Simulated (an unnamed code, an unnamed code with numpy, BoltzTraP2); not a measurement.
# HfO2: Seebeck coefficient, 300 K against p-type doping, fitted and tested on a withheld row

System: HfO2, 4 Hf and 8 O in the cell, space group P2_1/c. Cell as run: a = 5.118, b = 5.186, c = 5.284 Å, angles 90.0, 99.4, 90.0°, 12 atoms. From the study “Carriers in HfO2”.

Method: DFT PBEsol, scalar-relativistic, plane waves, PAW (unnamed code). Settings shared by all rows: cutoff 420 eV, Gaussian occupations. Semilocal functionals usually give gaps that are too small, and light masses that are too light along with them. Spin–orbit coupling is left out, which can shift and split bands of the heavier elements. The cell is held at the given size, where this functional leaves a pressure of -1.9 GPa; gaps, masses and elastic constants belong to that cell.

Boltzmann transport in rigid bands with a constant relaxation time, without phonon drag. Mean of the diagonal.

The table, with one value held back:

```
p-type doping (cm⁻³)  Seebeck coefficient, 300 K (μV/K)
            1.000e17                              858.6
            1.000e18                              660.2
            3.000e18                                  ?
            1.000e19                              462.2
            3.000e19                              368.5
            1.000e20                              267.7
            3.000e20                              180.5
            1.000e21                               97.4
```

**Question.** What Seebeck coefficient, 300 K should the row at p-type doping = 3.000e18 cm⁻³ hold? Fit a suitable law to the other rows.

**Law.** For a non-degenerate semiconductor the Seebeck coefficient moves by (k/e) ln 10 = 198 μV/K for each decade of carriers, a straight line in log10 n. Only rows with |S| over 200 μV/K (a picked bound, near the onset of degeneracy) and past any maximum of |S| are used. In symbols, S = c0 + c1 log10 n, with Seebeck coefficient, 300 K in μV/K.

**Fit.** Least squares on 5 rows: the means are 18.6954 for log10 n and 523.44 for the value; the sums about the means are Sxx = 5.76362 and Sxy = -1136.73. So c1 = Sxy/Sxx = -197.224 and c0 = 523.44 − c1 × 18.6954 = 4210.63.

```csv
p-type doping (cm⁻³),log10 n,computed,fit,computed − fit
1.000e17,17,858.6,857.82,0.78
1.000e18,18,660.2,660.60,-0.40
1.000e19,19,462.2,463.37,-1.17
3.000e19,19.477,368.5,369.30,-0.80
1.000e20,20,267.7,266.15,1.55
```

The slope is -197 μV/K a decade, 99 % of the non-degenerate 198.

**Prediction.** At p-type doping = 3.000e18 cm⁻³, log10 n = 18.477, so the law predicts 566.52 μV/K. The computed value is 565.6 μV/K, 0.92 below the prediction (0.2 % of it). The row lies between fitted rows, so this is an interpolation. The miss is about equal to the rms residual of the fit, 1.02.

Wall times in the study that this comes from, which may hold more runs than are used here (unnamed code, PBEsol, HfO2, 12 atoms, cutoff 420 eV), all on 4 threads of Arm Neoverse V2, shared host:

| run | k-mesh | dense mesh | wall time |
| --- | --- | --- | --- |
| SCF | 4×4×4 | – | 7 s |
| relaxation of atoms | 6×6×6 | – | 2.1 min |
| SCF, dense-mesh levels and bands, from a saved state | 6×6×6 | 10×8×8 | 57 s |
| SCF and states at listed k-points, from a saved state | 6×6×6 | – | 41 s |

Each time is that of one step. Some steps read the files of earlier runs, which need not all be listed here.

[Launcher and loader lines and one remark on files are left out of these logs.]

[Logs are printed without paths, hosts, clocks, repeated set-up lines and the standing remarks that a program may print on its own settings, such as how far it seeks lower states.]

[Hosts, paths, dates, database ids (printed as entryN), source tags and the programs' standing remarks are cut or masked in the printed files.]
